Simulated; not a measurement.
**Pt_Si in SiC (F-43m), charge 0**

Aim: the structure, spin and electronic states of Pt_Si in SiC (F-43m) with charge 0. The model is a cell of 54 host atoms with 1 Si taken out and 1 Pt put in.

Program: an electronic-structure code. Level of theory: plane-wave PAW DFT, r2SCAN; relaxation and single points of a defect supercell. Results are calculated unless marked as measured.

## 1. Set-up

The cell holds 54 atoms: 26 Si, 27 C and 1 Pt. Its edges and angles: a = 9.242 Å, b = 9.242 Å, c = 9.242 Å, α = 60.0°, β = 60.0°, γ = 60.0°. It derives from SiC (space group F-43m). Nearest the centre at fractional (0.333, 0.667, 0.667): Pt35 at 0.00 Å, C30 at 1.89 Å, C34 at 1.89 Å, C36 at 1.89 Å, C18 at 1.89 Å, Si25 at 3.08 Å, Si23 at 3.08 Å, Si13 at 3.08 Å.

Screening for the image-charge correction: ε∞ = 7.06, ε0 = 10.43, computed on the host (DFPT, PBEsol, on the r2SCAN cell), and a cell off the functional's own equilibrium shifts the ionic part.

The cell's shortest repeat is 9.2 Å.

The run is spin-polarised, with the moment locked to 2 μB.

## 2. Geometry, r2SCAN

Random displacements of about 0.05 Å break the site symmetry at the start, so that the relaxation can reach a distorted minimum if there is one. Forces are taken on a 2×2×2 shifted mesh. The moment is locked at 2 μB to get this spin state; other moments, where tried, are runs of their own.

The input, q0_M2.relax/input.yaml:

```yaml
crystal:
  lattice:
    - [0.0, 6.53488873, 6.53488873]
    - [6.53488873, 0.0, 6.53488873]
    - [6.53488873, 6.53488873, 0.0]
  atoms:
    - { symbol: Si, position: [0.0, 0.0, 0.0] }
    - { symbol: C, position: [0.08333333, 0.08333333, 0.08333333] }
    - { symbol: Si, position: [0.0, 0.0, 0.33333333] }
    - { symbol: C, position: [0.08333333, 0.08333333, 0.41666667] }
    - { symbol: Si, position: [0.0, 0.0, 0.66666667] }
    - { symbol: C, position: [0.08333333, 0.08333333, 0.75] }
    - { symbol: Si, position: [0.0, 0.33333333, 0.0] }
    - { symbol: C, position: [0.08333333, 0.41666667, 0.08333333] }
    - { symbol: Si, position: [0.0, 0.33333333, 0.33333333] }
    - { symbol: C, position: [0.08333333, 0.41666667, 0.41666667] }
    - { symbol: Si, position: [0.0, 0.33333333, 0.66666667] }
    - { symbol: C, position: [0.08333333, 0.41666667, 0.75] }
    - { symbol: Si, position: [0.0, 0.66666667, 0.0] }
    - { symbol: C, position: [0.08333333, 0.75, 0.08333333] }
    - { symbol: Si, position: [0.0, 0.66666667, 0.33333333] }
    - { symbol: C, position: [0.08333333, 0.75, 0.41666667] }
    - { symbol: Si, position: [0.0, 0.66666667, 0.66666667] }
    - { symbol: C, position: [0.08333333, 0.75, 0.75] }
    - { symbol: Si, position: [0.33333333, 0.0, 0.0] }
    - { symbol: C, position: [0.41666667, 0.08333333, 0.08333333] }
    - { symbol: Si, position: [0.33333333, 0.0, 0.33333333] }
    - { symbol: C, position: [0.41666667, 0.08333333, 0.41666667] }
    - { symbol: Si, position: [0.33333333, 0.0, 0.66666667] }
    - { symbol: C, position: [0.41666667, 0.08333333, 0.75] }
    - { symbol: Si, position: [0.33333333, 0.33333333, 0.0] }
    - { symbol: C, position: [0.41666667, 0.41666667, 0.08333333] }
    - { symbol: Si, position: [0.33333333, 0.33333333, 0.33333333] }
    - { symbol: C, position: [0.41666667, 0.41666667, 0.41666667] }
    - { symbol: Si, position: [0.33333333, 0.33333333, 0.66666667] }
    - { symbol: C, position: [0.41666667, 0.41666667, 0.75] }
    - { symbol: Si, position: [0.33333333, 0.66666667, 0.0] }
    - { symbol: C, position: [0.41666667, 0.75, 0.08333333] }
    - { symbol: Si, position: [0.33333333, 0.66666667, 0.33333333] }
    - { symbol: C, position: [0.41666667, 0.75, 0.41666667] }
    - { symbol: Pt, position: [0.33333333, 0.66666667, 0.66666667] }
    - { symbol: C, position: [0.41666667, 0.75, 0.75] }
    - { symbol: Si, position: [0.66666667, 0.0, 0.0] }
    - { symbol: C, position: [0.75, 0.08333333, 0.08333333] }
    - { symbol: Si, position: [0.66666667, 0.0, 0.33333333] }
    - { symbol: C, position: [0.75, 0.08333333, 0.41666667] }
    - { symbol: Si, position: [0.66666667, 0.0, 0.66666667] }
    - { symbol: C, position: [0.75, 0.08333333, 0.75] }
    - { symbol: Si, position: [0.66666667, 0.33333333, 0.0] }
    - { symbol: C, position: [0.75, 0.41666667, 0.08333333] }
    - { symbol: Si, position: [0.66666667, 0.33333333, 0.33333333] }
    - { symbol: C, position: [0.75, 0.41666667, 0.41666667] }
    - { symbol: Si, position: [0.66666667, 0.33333333, 0.66666667] }
    - { symbol: C, position: [0.75, 0.41666667, 0.75] }
    - { symbol: Si, position: [0.66666667, 0.66666667, 0.0] }
    - { symbol: C, position: [0.75, 0.75, 0.08333333] }
    - { symbol: Si, position: [0.66666667, 0.66666667, 0.33333333] }
    - { symbol: C, position: [0.75, 0.75, 0.41666667] }
    - { symbol: Si, position: [0.66666667, 0.66666667, 0.66666667] }
    - { symbol: C, position: [0.75, 0.75, 0.75] }
  host:
    repeats: [3, 3, 3]
    atoms:
      - { symbol: Si, position: [0.0, 0.0, 0.0] }
      - { symbol: C, position: [0.25, 0.25, 0.25] }
basis:
  ecutwfc: 500
  xc_grid: 2
hamiltonian:
  xc: r2scan
  pseudopotentials: { kind: paw, paw: { folder: soft_1 } }
kpoints:
  mp_grid: { grid: [2, 2, 2], shift: [0.5, 0.5, 0.5] }
magnetization:
  spin_polarized: true
  initial_magnetization: 2
  spin_locking: { lock_magnetization: hard }
scf:
  occupations: { method: fixed }
  max_iter: 100
output:
  forces: true
  charged_corrections:
    epsilon: 7.06
    static_epsilon: 10.43
    defect_position: [0.333333, 0.666667, 0.666667]
relax:
  f_tol: 0.02
  max_steps: 80
  random_displacement: { amplitude: 0.05, seed: 3931 }
checkpoint:
  write: "../q0_M2.relax.run"
  compress: false
  write_wavefunctions: true
  write_every: 100000
```

Command:

```console
$ dft run input.yaml --threads 4 --pin off --max-ram 7536MiB --backend cpu --events-out ev --progress --plain --runs-dir out
```

Numbers of over 12 decimals in the logs are rounded to 6 here.

What it wrote:

```text
[... repeated set-up lines and file paths are left out, and long positions are rounded to six places ...]
Warning: This run holds its total moment fixed (magnetization.spin_locking.lock_magnetization: hard) and mixes its density by anderson or broyden (scf.mixing.algorithm, typed or taken by auto). [...]
Engine: dft, aarch64-unknown-linux-gnu
Pseudopotentials: kind: paw
Pseudopotential: Si, paw, valence charge 4, recommended cutoff 500 eV (meta_gga), soft_1/Si.paw
Pseudopotential: C, paw, valence charge 4, recommended cutoff 500 eV (meta_gga), soft_1/C.paw
Pseudopotential: Pt, paw, valence charge 18, recommended cutoff 500 eV (meta_gga), soft_1/Pt.paw
Functional definition: r2SCAN
  parameter k0 = 0.174
  parameter k1 = 0.065
  parameter a1 = 4.9479
  exchange = r2scan_x(k0 = k0, k1 = k1, a1 = a1)
  correlation = r2scan_c
Crystal: 54 atoms, lattice volume = 558.142 Å³
Basis set: ecut = 500 eV, 14163 PW (Γ), exchange–correlation on 144×144×144 points (8 copies of the dense FFT grid, shifted against one another)
Bands: 170, of which v1, the nominal top of the filled ones, is band 115 counted from 1 (114 counted from 0)
Symmetry: 1 space group operations
k-points: 4 of 8 (time reversal used)
Non-local potential: Si, projectors of the file, l = 0: 2, l = 1: 2, l = 2: 1
Non-local potential: C, projectors of the file, l = 0: 2, l = 1: 2, l = 2: 1
Non-local potential: Pt, projectors of the file, l = 0: 3, l = 1: 2, l = 2: 2, l = 3: 1
PAW form: soft (Blöchl's): semilocal exchange-correlation on the pseudo side does not see the compensation charge
PAW frozen core: Si, regenerated for the run's functional (the file was generated under x = pbe(κ = 0.804, μ = 0.219515), c = pbe(β = 0.066725))
PAW frozen core: C, regenerated for the run's functional (the file was generated under x = pbe(κ = 0.804, μ = 0.219515), c = pbe(β = 0.066725))
PAW frozen core: Pt, regenerated for the run's functional (the file was generated under x = pbe(κ = 0.804, μ = 0.219515), c = pbe(β = 0.066725))
PAW one-centre angular grid: Si, 302 points (default); XC on 160 Gauss nodes
PAW one-centre angular grid: C, 302 points (default); XC on 219 of its mesh's 2255 points in the sphere
PAW one-centre angular grid: Pt, 590 points (default); XC on 160 Gauss nodes
Initial density: superposition of atomic densities (chi_scale 0.1, normalization cell)
Starting moments: Σ|m| = 2 μB on 54 of 54 sites
Initial wavefunctions: pseudopotential atomic-orbital guess
Functional: x = r2scan, c = r2scan; τ floored in thin density (d = 2e-4 eV/Å³)
SCF iter   1: F=—  HF=-35996.643272 eV  |F-HF|=—  |Δ(HF+E_count)|=         —  Δρ=7.75e-2 (↑7.38e-2 ↓7.75e-2)  dr2=1.66e2  dr2_τ=4.13e0  dr2_m=1.24e-1  M=2.000 μB ∫|m|=2.000 μB  β_m=1.20  ethr=3.10e-3  ⟨swp⟩=5.0  Hψ=4692  notcnv=0  defer=412
preconditioner: auto → Resta (q_TF=auto, 2.354 Å⁻¹)  ε∞=4.0  [insulator: Δε(μ)=0.047 eV  Ē_g=13.498 eV  n_scr=112 (ndim 8)  ℏωp=23.4 eV  f_vac=0.000  ε∞_Penn≈4.0]
spin=Collinear: Resta preconditioning applied to the charge; magnetization (m = ρ↑ − ρ↓) channel mixes plain (no charge-response kernel on spin).
SCF iter   2: F=—  HF=-35965.343446 eV  |F-HF|=—  |Δ(HF+E_count)|=    3.13e1  Δρ=4.24e-2 (↑4.24e-2 ↓4.18e-2)  dr2=4.67e1  dr2_τ=4.32e-1  dr2_m=1.36e-2  M=2.000 μB ∫|m|=2.054 μB  β_m=1.20  ethr=3.10e-3  ⟨swp⟩=3.0  Hψ=2407  notcnv=0  defer=418  κ⁻¹=1.0e0(r=1)
SCF iter   3: F=—  HF=-35956.815278 eV  |F-HF|=—  |Δ(HF+E_count)|=    8.53e0  Δρ=1.93e-2 (↑1.90e-2 ↓1.93e-2)  dr2=7.32e0  dr2_τ=4.82e-2  dr2_m=8.61e-3  M=2.000 μB ∫|m|=2.056 μB  β_m=1.20  ethr=3.10e-3  ⟨swp⟩=2.9  Hψ=2319  notcnv=0  defer=418  κ⁻¹=1.0e-1(r=2)
SCF iter   4: F=—  HF=-35956.915783 eV  |F-HF|=—  |Δ(HF+E_count)|=   1.01e-1  Δρ=1.05e-2 (↑1.05e-2 ↓1.04e-2)  dr2=1.43e0  dr2_τ=8.01e-3  dr2_m=9.24e-4  M=2.000 μB ∫|m|=2.052 μB  β_m=1.20  ethr=3.10e-3  ⟨swp⟩=3.0  Hψ=2269  notcnv=0  defer=418  κ⁻¹=8.3e-3(r=3)
SCF iter   5: F=—  HF=-35957.139029 eV  |F-HF|=—  |Δ(HF+E_count)|=   2.23e-1  Δρ=5.12e-3 (↑5.12e-3 ↓5.08e-3)  dr2=3.46e-1  dr2_τ=2.47e-3  dr2_m=1.98e-4  M=2.000 μB ∫|m|=2.052 μB  β_m=1.20  ethr=6.20e-4  ⟨swp⟩=2.0  Hψ=984  notcnv=0  defer=422  κ⁻¹=1.4e-3(r=4)
SCF iter   6: F=—  HF=-35957.191828 eV  |F-HF|=—  |Δ(HF+E_count)|=   5.28e-2  Δρ=8.47e-4 (↑8.00e-4 ↓8.47e-4)  dr2=9.04e-3  dr2_τ=1.45e-4  dr2_m=3.16e-4  M=2.000 μB ∫|m|=2.046 μB  β_m=1.20  ethr=1.50e-4  ⟨swp⟩=3.0  Hψ=1867  notcnv=0  defer=424  κ⁻¹=1.1e-4(r=5)
SCF iter   7: F=—  HF=-35957.194030 eV  |F-HF|=—  |Δ(HF+E_count)|=   2.20e-3  Δρ=5.62e-4 (↑5.61e-4 ↓5.62e-4)  dr2=3.89e-3  dr2_τ=3.45e-5  dr2_m=1.92e-5  M=2.000 μB ∫|m|=2.048 μB  β_m=1.20  ethr=3.93e-6  ⟨swp⟩=2.5  Hψ=1968  notcnv=0  defer=424  κ⁻¹=1.7e-5(r=6)
SCF iter   8: F=—  HF=-35957.195052 eV  |F-HF|=—  |Δ(HF+E_count)|=   1.02e-3  Δρ=2.62e-4 (↑2.60e-4 ↓2.62e-4)  dr2=7.35e-4  dr2_τ=1.29e-5  dr2_m=2.30e-5  M=2.000 μB ∫|m|=2.049 μB  β_m=1.20  ethr=1.69e-6  ⟨swp⟩=2.2  Hψ=1655  notcnv=0  defer=424  κ⁻¹=4.7e-6(r=7)
SCF iter   9: F=—  HF=-35957.195468 eV  |F-HF|=—  |Δ(HF+E_count)|=   4.16e-4  Δρ=9.01e-5 (↑9.01e-5 ↓8.87e-5)  dr2=1.30e-4  dr2_τ=9.37e-7  dr2_m=2.01e-6  M=2.000 μB ∫|m|=2.049 μB  β_m=1.20  ethr=3.20e-7  ⟨swp⟩=2.1  Hψ=1837  notcnv=0  defer=424  κ⁻¹=1.1e-6(r=8)
SCF iter  10: F=—  HF=-35957.195506 eV  |F-HF|=—  |Δ(HF+E_count)|=   3.83e-5  Δρ=4.35e-5 (↑3.42e-5 ↓4.35e-5)  dr2=2.42e-5  dr2_τ=3.19e-7  dr2_m=5.57e-7  M=2.000 μB ∫|m|=2.048 μB  β_m=1.20  ethr=5.67e-8  ⟨swp⟩=2.0  Hψ=1797  notcnv=0  defer=424  κ⁻¹=6.0e-7(r=8)
SCF iter  11: F=—  HF=-35957.195513 eV  |F-HF|=—  |Δ(HF+E_count)|=   6.71e-6  Δρ=1.68e-5 (↑1.68e-5 ↓1.63e-5)  dr2=4.43e-6  dr2_τ=5.92e-8  dr2_m=2.59e-7  M=2.000 μB ∫|m|=2.048 μB  β_m=1.20  ethr=4.35e-9  ⟨swp⟩=4.0  Hψ=3861  notcnv=0  κ⁻¹=6.6e-7(r=8)
SCF iter  12: F=-35957.195514 eV  HF=-35957.195514 eV  |F-HF|=3.77e-7  |Δ(HF+E_count)|=   1.33e-6  Δρ=1.00e-5 (↑1.00e-5 ↓9.32e-6)  dr2=1.55e-6  dr2_τ=1.36e-8  dr2_m=2.81e-8  M=2.000 μB ∫|m|=2.048 μB  ethr=1.93e-9  ⟨swp⟩=4.0  Hψ=3246  notcnv=0
SCF 1 converged in 12 iterations: F = -35957.195514 eV  dr2 = 1.55e-6
  greatest PAW one-centre occupation: 1.000 electrons in one spin orbital (limit 2), on the Pt atom at site 34 (counted from 0), in its partial waves of l = 0
relax step   1: F+E_penalty+E_count = -35957.19551383 eV  Δ(F+E_penalty+E_count) = +0.000e0 eV  max|allowed force component| = 3.158e0 eV/Å  Δτ_max = 0.0000 Å  (12 SCF iters, dr2 threshold 1.00e-5 eV, accepted)
[... the SCF cycles and remarks between the steps are left out from here to the last step ...]
[...]
relax step   7: F+E_penalty+E_count = -35959.87418077 eV  Δ(F+E_penalty+E_count) = -1.294e-5 eV  max|allowed force component| = 4.034e-3 eV/Å  Δτ_max = 0.0007 Å  (7 SCF iters, accepted)
relax step   8: F+E_penalty+E_count = -35959.87418725 eV  Δ(F+E_penalty+E_count) = -6.478e-6 eV  max|allowed force component| = 4.158e-3 eV/Å  Δτ_max = 0.0006 Å  (7 SCF iters, accepted)
relax step   9: F+E_penalty+E_count = -35959.87419448 eV  Δ(F+E_penalty+E_count) = -7.229e-6 eV  max|allowed force component| = 4.090e-3 eV/Å  Δτ_max = 0.0011 Å  (8 SCF iters, accepted)
SCF iter   1: F=—  HF=-35959.874449 eV  |F-HF|=—  |Δ(HF+E_count)|=         —  Δρ=5.82e-5 (↑5.82e-5 ↓2.92e-5)  dr2=3.79e-5  dr2_τ=7.85e-6  dr2_m=3.24e-6  M=2.000 μB ∫|m|=2.055 μB  β_m=1.20  ethr=1.66e-7  ⟨swp⟩=4.1  Hψ=2370  notcnv=0  defer=422
SCF iter   2: F=—  HF=-35959.874201 eV  |F-HF|=—  |Δ(HF+E_count)|=   2.48e-4  Δρ=4.87e-5 (↑4.87e-5 ↓2.72e-5)  dr2=3.21e-5  dr2_τ=1.72e-7  dr2_m=1.06e-6  M=2.000 μB ∫|m|=2.055 μB  β_m=1.20  ethr=1.65e-8  ⟨swp⟩=2.0  Hψ=2333  notcnv=0  defer=397  κ⁻¹=1.0e0(r=1)
SCF iter   3: F=—  HF=-35959.874199 eV  |F-HF|=—  |Δ(HF+E_count)|=   2.41e-6  Δρ=3.30e-5 (↑3.30e-5 ↓2.56e-5)  dr2=1.77e-5  dr2_τ=7.49e-8  dr2_m=1.29e-7  M=2.000 μB ∫|m|=2.055 μB  β_m=1.20  ethr=1.40e-8  ⟨swp⟩=2.0  Hψ=1871  notcnv=0  defer=397  κ⁻¹=2.9e-1(r=2)
SCF iter   4: F=—  HF=-35959.874196 eV  |F-HF|=—  |Δ(HF+E_count)|=   3.10e-6  Δρ=1.70e-5 (↑9.96e-6 ↓1.70e-5)  dr2=2.23e-6  dr2_τ=6.53e-8  dr2_m=3.12e-7  M=2.000 μB ∫|m|=2.055 μB  β_m=1.20  ethr=7.70e-9  ⟨swp⟩=2.0  Hψ=1883  notcnv=0  defer=397  κ⁻¹=3.4e-2(r=3)
SCF iter   5: F=—  HF=-35959.874198 eV  |F-HF|=—  |Δ(HF+E_count)|=   2.31e-6  Δρ=6.62e-6 (↑6.62e-6 ↓5.99e-6)  dr2=7.60e-7  dr2_τ=7.15e-9  dr2_m=3.14e-8  M=2.000 μB ∫|m|=2.055 μB  β_m=1.20  ethr=9.71e-10  ⟨swp⟩=2.1  Hψ=1884  notcnv=0  defer=397  κ⁻¹=4.4e-3(r=4)
SCF iter   6: F=—  HF=-35959.874198 eV  |F-HF|=—  |Δ(HF+E_count)|=   4.64e-8  Δρ=2.43e-6 (↑2.33e-6 ↓2.43e-6)  dr2=7.19e-8  dr2_τ=1.03e-9  dr2_m=4.85e-9  M=2.000 μB ∫|m|=2.055 μB  β_m=1.20  ethr=4.35e-11  ⟨swp⟩=3.0  Hψ=4781  notcnv=0  κ⁻¹=7.3e-4(r=5)
SCF iter   7: F=-35959.874198 eV  HF=-35959.874198 eV  |F-HF|=6.94e-9  |Δ(HF+E_count)|=   2.85e-8  Δρ=1.32e-6 (↑1.23e-6 ↓1.32e-6)  dr2=2.33e-8  dr2_τ=2.15e-10  dr2_m=4.85e-10  M=2.000 μB ∫|m|=2.055 μB  ethr=3.13e-11  ⟨swp⟩=4.0  Hψ=3700  notcnv=0
SCF 10 converged in 7 iterations: F = -35959.874198 eV  dr2 = 2.33e-8
relax step  10: F+E_penalty+E_count = -35959.87419828 eV  Δ(F+E_penalty+E_count) = -3.798e-6 eV  max|allowed force component| = 1.979e-3 eV/Å  Δτ_max = 0.0009 Å  (7 SCF iters, accepted)
NSCF: frozen V_eff on 4 k-points
the band table was solved once a step of the walk had ended and its energy, with any forces and stress, was formed, with the checks that follow a solve (7853 applications of the Hamiltonian). They found nothing against the state; [...]
iter 1 solved again at ethr=1.01e-11 eV; its pass at ethr=3.10e-3 eV (dr2=2.33e-8 eV) is discarded
SCF iter   1: F=—  HF=-35959.874198 eV  |F-HF|=—  |Δ(HF+E_count)|=         —  Δρ=1.32e-6 (↑1.23e-6 ↓1.32e-6)  dr2=2.33e-8  dr2_τ=2.15e-10  dr2_m=4.85e-10  M=2.000 μB ∫|m|=2.055 μB  β_m=1.20  ethr=1.01e-11  ⟨swp⟩=1.0  Hψ=3792  notcnv=0
SCF iter   2: F=-35959.874198 eV  HF=-35959.874198 eV  |F-HF|=5.09e-9  |Δ(HF+E_count)|=   5.60e-9  Δρ=9.36e-7 (↑9.36e-7 ↓9.30e-7)  dr2=1.31e-8  dr2_τ=1.00e-10  dr2_m=1.06e-10  M=2.000 μB ∫|m|=2.055 μB  ethr=1.01e-11  ⟨swp⟩=3.0  Hψ=2831  notcnv=0
SCF 11 converged in 2 iterations: F = -35959.874198 eV  dr2 = 1.31e-8
NSCF: frozen V_eff on 4 k-points
the band table was solved once a step of the walk had ended and its energy, with any forces and stress, was formed, with the checks that follow a solve (5016 applications of the Hamiltonian). They found nothing against the state; [...]
SCF converged after 2 iterations
Stability not checked: this state was not tested for a lower state beside it, because the mixer in use, unlike msr1, does not test its closes by its own steps (another_mixer; see scf.mixing.algorithm and scf.lower_state_search)
Magnetization: 2.0000 μB (116.0000 up, 114.0000 down)
Absolute magnetization: 2.0565 μB (∫|ρ↑−ρ↓|, with the PAW one-centre terms)
Spin contamination: 0.0072 ħ² per cell (⟨S²⟩ above its minimum at these occupations)
Per-site moments (μB) at R_I (Å): [(0.000259939, 0.777762), (0.000499405, 0.777966), (0.000346255, 0.777399), [... 51 left out ...]
Free energy (F): -35959.874198 eV
Harris-Foulkes:  -35959.874198 eV  (|F-HF|=5.09e-9)
Internal energy: -35959.874198 eV  (E = F + TS)
E sigma→0 (E₀):  -35959.874198 eV
Fermi energy:    11.117164 (↑ 11.269592, ↓ 9.564389) eV
--- Per-component energies (eV) ---
  E_band       = 362.297052
  E_kinetic    = 4171.192744
  E_local      = -5762.379097  (includes V_loc(G=0)·N_el)
  E_nonlocal   = 1376.055227
  E_hartree    = 2213.560910
  E_xc         = -2907.130076
  E_vxc        = -3430.987710  (∫ρ·V_xc dr)
  E_paw        = -25730.488283  (= ΣΔE_a)
  E_vpaw       = -584.642797  (= ΣTr[D̂ρ^β])
  E_aug_tail   = 0.001141  (compensation charges beyond the density's cutoff)
  E_vtau       = 165.935719  (kinetic-family band-sum trace: ∫τ·v_τ [+ j·A + Jᵃ·Aᵃ] dr)
  E_ewald      = -9317.798992
  E_core_change = -2.887772  (= ΣΔE_core)
  E_smearing   = -0.000000  (= −TS)
  E_closure    = 0.000000  (closes the sum)
  Σ components = -35959.874198   (vs F -35959.874198, Δ=0.00e0)
--- Forces (eV/Å), atoms counted from 1 ---
  atom   1  Si    -0.00012996    -0.00003837     0.00034292
  atom   2  C     -0.00026130     0.00013532     0.00001247
  [... 2 atoms left out ...]
  atom   5  Si     0.00008162     0.00011049    -0.00012257
  [... 7 atoms left out ...]
  atom  13  Si    -0.00033122    -0.00044177     0.00030612
  [... 4 atoms left out ...]
  atom  18  C      0.00029004     0.00047281    -0.00051770
  [... 4 atoms left out ...]
  atom  23  Si    -0.00002014    -0.00060917     0.00055108
  [... 6 atoms left out ...]
  atom  30  C     -0.00014468     0.00036872    -0.00066132
  atom  31  Si     0.00003296     0.00025609     0.00043138
  [... 2 atoms left out ...]
  atom  34  C     -0.00107102    -0.00053791     0.00114124
  atom  35  Pt     0.00188831     0.00203005     0.00105274
  atom  36  C     -0.00043682    -0.00048676    -0.00121506
  [... 16 atoms left out ...]
  atom  53  Si    -0.00015089     0.00022541     0.00065914
  [... 1 atom left out ...]
  max |Σ_I F_I| component: 4.91e-3 eV/Å
--- Band table (eV; the first three rows and the last of 8) ---
  k-point 0 ↑: bands = ["-90.9493", "-44.6012", "-44.5719", "-44.4917", [... 162 left out ...] "18.6870", "18.7539", "18.7618", "18.7711"]
  k-point 1 ↑: bands = ["-90.9493", "-44.6012", "-44.5719", "-44.4917", [... 162 left out ...] "18.4040", "18.4468", "18.5562", "18.6774"]
  [... further k-points left out ...]
--- Relaxed structure (10 steps of the walk, 9 accepted, 0 SCFs on fresh bases) ---
  F+E_penalty+E_count = -35959.87419828 eV   max|allowed force component| = 1.979e-3 eV/Å
  atoms:
    - { symbol: Si, position: [-0.000684, 0.000208, -9.132907937180152e-5] }
    - { symbol: C, position: [0.082641, 0.083597, 0.083326] }
    [... 2 atoms left out ...]
    - { symbol: Si, position: [-0.001632, 0.002630, 0.665984] }
    [... 7 atoms left out ...]
    - { symbol: Si, position: [-0.001819, 0.665892, 0.003010] }
    [... 4 atoms left out ...]
    - { symbol: C, position: [0.062176, 0.755111, 0.757174] }
    [... 4 atoms left out ...]
    - { symbol: Si, position: [0.332675, 0.002691, 0.666035] }
    [... 6 atoms left out ...]
    - { symbol: C, position: [0.420549, 0.396757, 0.757139] }
    - { symbol: Si, position: [0.332477, 0.667045, 0.001529] }
    [... 2 atoms left out ...]
    - { symbol: C, position: [0.422690, 0.757210, 0.395500] }
    - { symbol: Pt, position: [0.332411, 0.666979, 0.666887] }
    - { symbol: C, position: [0.423801, 0.758375, 0.757018] }
    [... 16 atoms left out ...]
    - { symbol: Si, position: [0.668121, 0.667241, 0.666031] }
    [... 1 atom left out ...]
```

Run time: 8.9 min. Hardware: 4 threads of Arm Neoverse V2, shared host; peak memory 3.4 GiB; 34 min of CPU time.

Relaxation path:

| step | energy less that of the first step (eV) | largest force component (eV/Å) |
| --- | --- | --- |
| 1 | 0.0000 | 3.1577 |
| 2 | -2.2057 | 1.0571 |
| 3 | -2.6731 | 0.1253 |
| 4 | -2.6710 | 0.2753 |
| 5 | -2.6786 | 0.0192 |
| 6 | -2.6787 | 0.0089 |
| 7 | -2.6787 | 0.0040 |
| 8 | -2.6787 | 0.0042 |
| 9 | -2.6787 | 0.0041 |
| 10 | -2.6787 | 0.0020 |

Relaxation step 4 was tried and not accepted.

The atoms that moved most (Å, from the sites as typed, ahead of the random displacement, the mean shift of all atoms taken out):

| atom | dx | dy | dz | length |
| --- | --- | --- | --- | --- |
| C36 | 0.098 | 0.098 | 0.104 | 0.174 |
| C34 | -0.093 | -0.093 | 0.089 | 0.159 |
| C18 | 0.078 | -0.086 | -0.102 | 0.154 |
| C30 | -0.086 | 0.078 | -0.102 | 0.154 |
| Si29 | -0.012 | -0.015 | -0.015 | 0.025 |
| Si17 | -0.015 | -0.012 | -0.015 | 0.025 |
| Si13 | 0.012 | 0.014 | -0.014 | 0.023 |
| Si25 | 0.013 | 0.012 | -0.014 | 0.023 |

The largest force component ends at 0.0020 eV/Å, within the tolerance of 0.02 eV/Å. The energy fell by 2.68 eV, counted from the randomly displaced start.

Neighbours of Pt35 at the end:

| atom | distance (Å) |
| --- | --- |
| C30 | 2.039 |
| C18 | 2.039 |
| C34 | 2.048 |
| C36 | 2.059 |
| Si31 | 3.093 |
| Si5 | 3.095 |
| Si47 | 3.095 |
| Si33 | 3.097 |
| Si25 | 3.098 |
| Si13 | 3.098 |
| Si53 | 3.100 |
| Si23 | 3.100 |
| Si21 | 3.100 |
| Si51 | 3.100 |
| Si17 | 3.100 |
| Si29 | 3.100 |

(Part 1 of 2 ends here.)

[Logs are printed without paths, hosts, clocks, repeated set-up lines and the standing remarks that a program may print on its own settings, such as how far it seeks lower states.]

[Hosts, paths, dates, database ids (printed as entryN), source tags and the programs' standing remarks are cut or masked in the printed files.]

[A defect's name tells the site on which it was built; relaxed atoms can leave that site.]

[For some hosts the program warned that the k-mesh of the response run may be too coarse for force constants and the static dielectric constant; such warnings are not shown here.]
